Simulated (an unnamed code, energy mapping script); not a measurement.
# MnAu: exchange couplings from total energies

Aim: the exchange couplings of MnAu from the energies of a few collinear orders, and the ordering temperature that they give.

Calculated with the unnamed code; LDA, low accuracy preset, starting moments of 0.5 μB, SCF threshold 1e-09 eV; plane waves, collinear spin, no spin–orbit coupling.

Most raw output is cut from this account.

In doubt: warnings of the run leave room for a lower electronic state (steps 2, 5, 6, 8, 10), so energies may not be the lowest and differences between runs may mislead.

**1. The structure**

It takes space group Pm-3m (No. 221, cubic). The conventional cell has a = 3.208 Å, b = 3.208 Å, c = 3.208 Å, α = 90.00°, β = 90.00°, γ = 90.00°. Nearest to Mn lie 8 Au at 2.78 Å. Nearest to Au lie 8 Mn at 2.78 Å. Farther neighbours are not listed.

The cell comes from a database of computed structures, and need not be the one that the compound takes in experiment.

A plain semilocal functional is the cheapest rung. It tends to spread open shells too far. Settings are also changed on purpose: low accuracy preset, starting moments of 0.5 μB, SCF threshold 1e-09 eV.

**2. Parallel start in cell A (4 atoms)**

The parallel order is the zero of energy for this cell and mesh.

Input file input.yaml:

```yaml
crystal:
  lattice:
    - [3.20775807, 0.0, 0.0]
    - [0.0, 3.20775807, 0.0]
    - [0.0, 0.0, 6.41551614]
  atoms:
    - { symbol: Mn, position: [0.5, 0.5, 0.25], spin: 0.5 }
    - { symbol: Mn, position: [0.5, 0.5, 0.75], spin: 0.5 }
    - { symbol: Au, position: [0.0, 0.0, 0.0] }
    - { symbol: Au, position: [0.0, 0.0, 0.5] }
magnetization:
  spin_polarized: true
kpoints:
  mp_grid: { grid: [12, 12, 6] }
hamiltonian:
  xc: lda
scf:
  occupations: { method: fermi_dirac, width: 0.1 }
  convergence: { dr2_threshold: 1.0e-09 }
output:
  eigenvalues: true
accuracy: low
```

Command:

```sh
$ dft run input.yaml --threads 4 --pin off --max-ram 8192MiB --backend cpu --events-out ev --progress --plain --runs-dir out
```

Wall time 17 s (4 threads of Arm Neoverse V1, shared host); peak memory 0.72 GiB.

The run ends ferromagnetic.

**3. Order 2: compensated +−, cell A of 4 atoms**

This order reverses 2 of the 6 neighbours at 3.21 Å, 8 of the 12 neighbours at 4.54 Å and 8 of the 8 neighbours at 5.56 Å, counted for an average magnetic atom.

Changes to input.yaml since step 2:

```diff
@@ -7,3 +7,3 @@
     - { symbol: Mn, position: [0.5, 0.5, 0.25], spin: 0.5 }
-    - { symbol: Mn, position: [0.5, 0.5, 0.75], spin: 0.5 }
+    - { symbol: Mn, position: [0.5, 0.5, 0.75], spin: -0.5 }
     - { symbol: Au, position: [0.0, 0.0, 0.0] }
```

The job ended after 14 s (4 threads; peak memory 0.71 GiB; 54 s of CPU time).

The run ends antiferromagnetic, 101.83 meV a magnetic atom below the parallel order of its cell (energies taken at zero occupation width, not the printed F).

**4. Parallel start in cell B (4 atoms)**

The parallel order again, as the reference for this cell.

This run holds the same structure in another cell (b 3.208 → 4.536 Å, c 6.416 → 4.536 Å).

input.yaml, the sections that differ from step 3:

```yaml
crystal:
  lattice:
    - [-3.20775807, 0.0, 0.0]
    - [0.0, 3.20775807, 3.20775807]
    - [0.0, 3.20775807, -3.20775807]
  atoms:
    - { symbol: Mn, position: [0.5, 0.5, 0.0], spin: 0.5 }
    - { symbol: Mn, position: [0.5, 0.0, 0.5], spin: 0.5 }
    - { symbol: Au, position: [0.0, 0.0, 0.0] }
    - { symbol: Au, position: [0.0, 0.5, 0.5] }
kpoints:
  mp_grid: { grid: [12, 9, 9] }
# magnetization, hamiltonian, scf, output, accuracy: as in step 3
```

It took 15 s on 4 threads; peak memory 0.69 GiB.

The run ends ferromagnetic. For each magnetic atom its energy differs from the parallel run of the first cell by -2.10 meV, an error that one common reference would have brought in.

**5. Order 4: compensated +−, cell B of 4 atoms**

This order reverses 4 of the 6 neighbours at 3.21 Å, 8 of the 12 neighbours at 4.54 Å and 0 of the 8 neighbours at 5.56 Å, counted for an average magnetic atom.

Changes to input.yaml since step 4:

```diff
@@ -7,3 +7,3 @@
     - { symbol: Mn, position: [0.5, 0.5, 0.0], spin: 0.5 }
-    - { symbol: Mn, position: [0.5, 0.0, 0.5], spin: 0.5 }
+    - { symbol: Mn, position: [0.5, 0.0, 0.5], spin: -0.5 }
     - { symbol: Au, position: [0.0, 0.0, 0.0] }
```

Run time: 10 s. Hardware: 4 threads; peak memory 0.68 GiB.

The run ends antiferromagnetic, 79.08 meV a magnetic atom above the parallel order of its cell (energies taken at zero occupation width, not the printed F).

**6. Run 5 (parallel; cell C, 4 atoms)**

A new cell needs its own zero of energy.

This run holds the same structure in another cell (a 3.208 → 4.536 Å, α 90.0 → 60.0°, β 90.0 → 60.0°, γ 90.0 → 60.0°).

input.yaml, the sections that differ from step 5:

```yaml
crystal:
  lattice:
    - [-3.20775807, 0.0, -3.20775807]
    - [0.0, -3.20775807, -3.20775807]
    - [-3.20775807, -3.20775807, 0.0]
  atoms:
    - { symbol: Mn, position: [0.25, 0.25, 0.25], spin: 0.5 }
    - { symbol: Mn, position: [0.75, 0.75, 0.75], spin: 0.5 }
    - { symbol: Au, position: [0.5, 0.5, 0.5] }
    - { symbol: Au, position: [0.0, 0.0, 0.0] }
kpoints:
  mp_grid: { grid: [10, 10, 10] }
# magnetization, hamiltonian, scf, output, accuracy: as in step 5
```

Wall time 7.5 s (4 threads); peak memory 0.53 GiB; 26 s of CPU time.

The run ends ferromagnetic. For each magnetic atom its energy differs from the parallel run of the first cell by -0.35 meV, an error that one common reference would have brought in.

**7. Run 6 (compensated +−; cell C, 4 atoms)**

This order reverses 6 of the 6 neighbours at 3.21 Å, 0 of the 12 neighbours at 4.54 Å and 8 of the 8 neighbours at 5.56 Å, counted for an average magnetic atom.

Changes to input.yaml since step 6:

```diff
@@ -7,3 +7,3 @@
     - { symbol: Mn, position: [0.25, 0.25, 0.25], spin: 0.5 }
-    - { symbol: Mn, position: [0.75, 0.75, 0.75], spin: 0.5 }
+    - { symbol: Mn, position: [0.75, 0.75, 0.75], spin: -0.5 }
     - { symbol: Au, position: [0.5, 0.5, 0.5] }
```

The job ended after 4.2 s (4 threads; peak memory 0.53 GiB; 15 s of CPU time).

The run ends antiferromagnetic, 105.07 meV a magnetic atom below the parallel order of its cell (energies taken at zero occupation width, not the printed F).

**8. Parallel start in cell D (6 atoms)**

input.yaml, the sections that differ from step 7:

```yaml
crystal:
  lattice:
    - [3.20775807, 0.0, 3.20775807]
    - [0.0, -3.20775807, -3.20775807]
    - [3.20775807, 3.20775807, -3.20775807]
  atoms:
    - { symbol: Mn, position: [0.333333333, 0.666666667, 0.166666667], spin: 0.5 }
    - { symbol: Mn, position: [0.666666667, 0.333333333, 0.833333333], spin: 0.5 }
    - { symbol: Mn, position: [0.0, 0.0, 0.5], spin: 0.5 }
    - { symbol: Au, position: [0.0, 0.0, 0.0] }
    - { symbol: Au, position: [0.333333333, 0.666666667, 0.666666667] }
    - { symbol: Au, position: [0.666666667, 0.333333333, 0.333333333] }
kpoints:
  mp_grid: { grid: [10, 10, 7] }
# magnetization, hamiltonian, scf, output, accuracy: as in step 7
```

Elapsed: 24 s, on 4 threads; peak memory 0.94 GiB; 90 s of CPU time.

The run ends ferromagnetic. For each magnetic atom its energy differs from the parallel run of the first cell by 0.31 meV, an error that one common reference would have brought in.

**9. Run 8 (uncompensated ++−; cell D, 6 atoms)**

This order reverses 4 of the 6 neighbours at 3.21 Å, 4 of the 12 neighbours at 4.54 Å and 4 of the 8 neighbours at 5.56 Å, counted for an average magnetic atom.

Changes to input.yaml since step 8:

```diff
@@ -8,3 +8,3 @@
     - { symbol: Mn, position: [0.666666667, 0.333333333, 0.833333333], spin: 0.5 }
-    - { symbol: Mn, position: [0.0, 0.0, 0.5], spin: 0.5 }
+    - { symbol: Mn, position: [0.0, 0.0, 0.5], spin: -0.5 }
     - { symbol: Au, position: [0.0, 0.0, 0.0] }
```

Elapsed: 31 s, on 4 threads; peak memory 0.95 GiB.

The run ends ferrimagnetic, 24.46 meV a magnetic atom below the parallel order of its cell (energies taken at zero occupation width, not the printed F).

**10. Run 9 (parallel; cell E, 6 atoms)**

This run holds the same structure in another cell (a 4.536 → 3.208 Å, b 4.536 → 3.208 Å, c 5.556 → 9.623 Å, γ 120.0 → 90.0°).

input.yaml, the sections that differ from step 9:

```yaml
crystal:
  lattice:
    - [3.20775807, 0.0, 0.0]
    - [0.0, 3.20775807, 0.0]
    - [0.0, 0.0, 9.62327421]
  atoms:
    - { symbol: Mn, position: [0.5, 0.5, 0.166666667], spin: 0.5 }
    - { symbol: Mn, position: [0.5, 0.5, 0.5], spin: 0.5 }
    - { symbol: Mn, position: [0.5, 0.5, 0.833333333], spin: 0.5 }
    - { symbol: Au, position: [0.0, 0.0, 0.0] }
    - { symbol: Au, position: [0.0, 0.0, 0.333333333] }
    - { symbol: Au, position: [0.0, 0.0, 0.666666667] }
kpoints:
  mp_grid: { grid: [12, 12, 4] }
# magnetization, hamiltonian, scf, output, accuracy: as in step 9
```

Wall time 26 s (4 threads); peak memory 0.98 GiB.

The run ends ferromagnetic. For each magnetic atom its energy differs from the parallel run of the first cell by 0.00 meV, an error that one common reference would have brought in.

**11. Run 10 (uncompensated ++−; cell E, 6 atoms)**

This order reverses 1.33 of the 6 neighbours at 3.21 Å, 5.33 of the 12 neighbours at 4.54 Å and 5.33 of the 8 neighbours at 5.56 Å, counted for an average magnetic atom.

Changes to input.yaml since step 10:

```diff
@@ -8,3 +8,3 @@
     - { symbol: Mn, position: [0.5, 0.5, 0.5], spin: 0.5 }
-    - { symbol: Mn, position: [0.5, 0.5, 0.833333333], spin: 0.5 }
+    - { symbol: Mn, position: [0.5, 0.5, 0.833333333], spin: -0.5 }
     - { symbol: Au, position: [0.0, 0.0, 0.0] }
```

Elapsed: 36 s, on 4 threads; peak memory 0.98 GiB; 2.3 min of CPU time.

The run ends ferrimagnetic, 64.42 meV a magnetic atom below the parallel order of its cell (energies taken at zero occupation width, not the printed F).

**12. Mapping onto a Heisenberg model**

Each energy difference is a sum of couplings weighted by the pairs that the order reverses. A few near shells are fitted to the differences by least squares. Energies are those extrapolated to zero occupation width, not the free energies F.

The orders side by side; each is measured from the parallel order in the same cell and on the same mesh:

```csv
order,atoms,energy (meV a magnetic atom),moments (μB),moments kept as typed,"opposed neighbours at 3.21, 4.54, 5.56 Å"
parallel in cell A,4,0.00,3.82,yes,"0, 0, 0"
compensated +− in cell A,4,-101.83,3.83,yes,"2, 8, 8"
parallel in cell B,4,0.00,3.82,yes,"0, 0, 0"
compensated +− in cell B,4,79.08,3.78,yes,"4, 8, 0"
parallel in cell C,4,0.00,3.82,yes,"0, 0, 0"
compensated +− in cell C,4,-105.07,3.80,yes,"6, 0, 8"
parallel in cell D,6,0.00,3.82,yes,"0, 0, 0"
uncompensated ++− in cell D,6,-24.46,3.77 to 3.87,yes,"4, 4, 4"
parallel in cell E,6,0.00,3.82,yes,"0, 0, 0"
uncompensated ++− in cell E,6,-64.42,3.82,yes,"1.33, 5.33, 5.33"
```

Couplings from the energies, with E = −Σ J e·e over ordered pairs:

```csv
pair,distance (Å),neighbours,J (meV)
Mn–Mn,3.21,6,4.59
Mn–Mn,4.54,12,2.63
Mn–Mn,5.56,8,-10.0
Mn–Mn,6.42,6,-0.131
```

A numerical setting here is looser than careful runs use (low accuracy preset and starting moments of 0.5 μB); how much that matters here was not tested apart from the other changes.

The first set of runs (PBE) serves for comparison.

```csv
quantity,this set,first set
"J at 3.21 Å, meV",4.59,5.61
"J at 4.54 Å, meV",2.63,2.62
"J at 5.56 Å, meV",-10.0,-10.5
"J at 6.42 Å, meV",-0.131,-0.161
"ordering temperature, mean field, K",645,648
"heat-capacity peak, Monte Carlo, K",470,455
```

The coupling that led in the first set goes from -10.5 to -10.0 meV.

[Logs and program files are shortened in this print: banners, set-up blocks, solver, clock and traceback lines can be left out without a mark of their own.]

[Logs are printed without paths, hosts, clocks, repeated set-up lines and the standing remarks that a program may print on its own settings, such as how far it seeks lower states.]

[Hosts, paths, dates, database ids (printed as entryN), source tags and the programs' standing remarks are cut or masked in the printed files.]

[Where a cell is said to come from a database of computed structures, the database is the Materials Project.]
